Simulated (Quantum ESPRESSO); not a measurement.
# Calculated records

```xyz
3
Lattice="2.970 0.000 0.000 -1.485 2.572 0.000 0.000 0.000 3.070" Properties=species:S:1:pos:R:3 pbc="T T T" subject="Fixed-spin-moment curve of CrB2" method="PBE; plane waves with GBRV 1.5 PBE potentials, no spin-orbit coupling (and 1 further level or step)" program="Quantum ESPRESSO 7.5" settings_of_one_run="GBRV 1.5 PBE, potential files Cr: cr_pbe_v1.5.uspp.F.UPF, B: b_pbe_v1.4.uspp.F.UPF, cutoff 544.23 eV, 10×10×10 k-mesh, 18 bands, fermi-dirac occupations, smearing width 0.1 eV, collinear spin, SCF threshold 6.00e-9, starting moments 2.5 0 0 μB" cost="12 runs, 3.1 min in all on 2 MPI ranks of Intel Xeon 6975P-C (Granite Rapids), shared host (the runs of this entry)" notes="The run is spin-polarised, with a total moment of 1.29 μB a cell (absolute 1.39). The cell holds one seeded atom, so opposed orders, which may lie lower, cannot form in it." moment_of_the_free_run="1.29 μB a cell" energy_at_zero_total_moment="70.6 meV a cell over the lowest" delta_e_delta_m2_from_the_lowest_point_to_1p51_and_to_1p13_mu_b="99 and 89 meV/μB²"
Cr    0.000    0.000    0.000
B     0.000    1.715    1.535
B     1.485    0.857    1.535
```

[Logs and program files are shortened in this print: banners, set-up blocks, solver, clock and traceback lines can be left out without a mark of their own.]

[Logs are printed without paths, hosts, clocks, repeated set-up lines and the standing remarks that a program may print on its own settings, such as how far it seeks lower states.]

[Hosts, paths, dates, database ids (printed as entryN), source tags and the programs' standing remarks are cut or masked in the printed files.]

[Where a cell is said to come from a database of computed structures, the database is the Materials Project.]
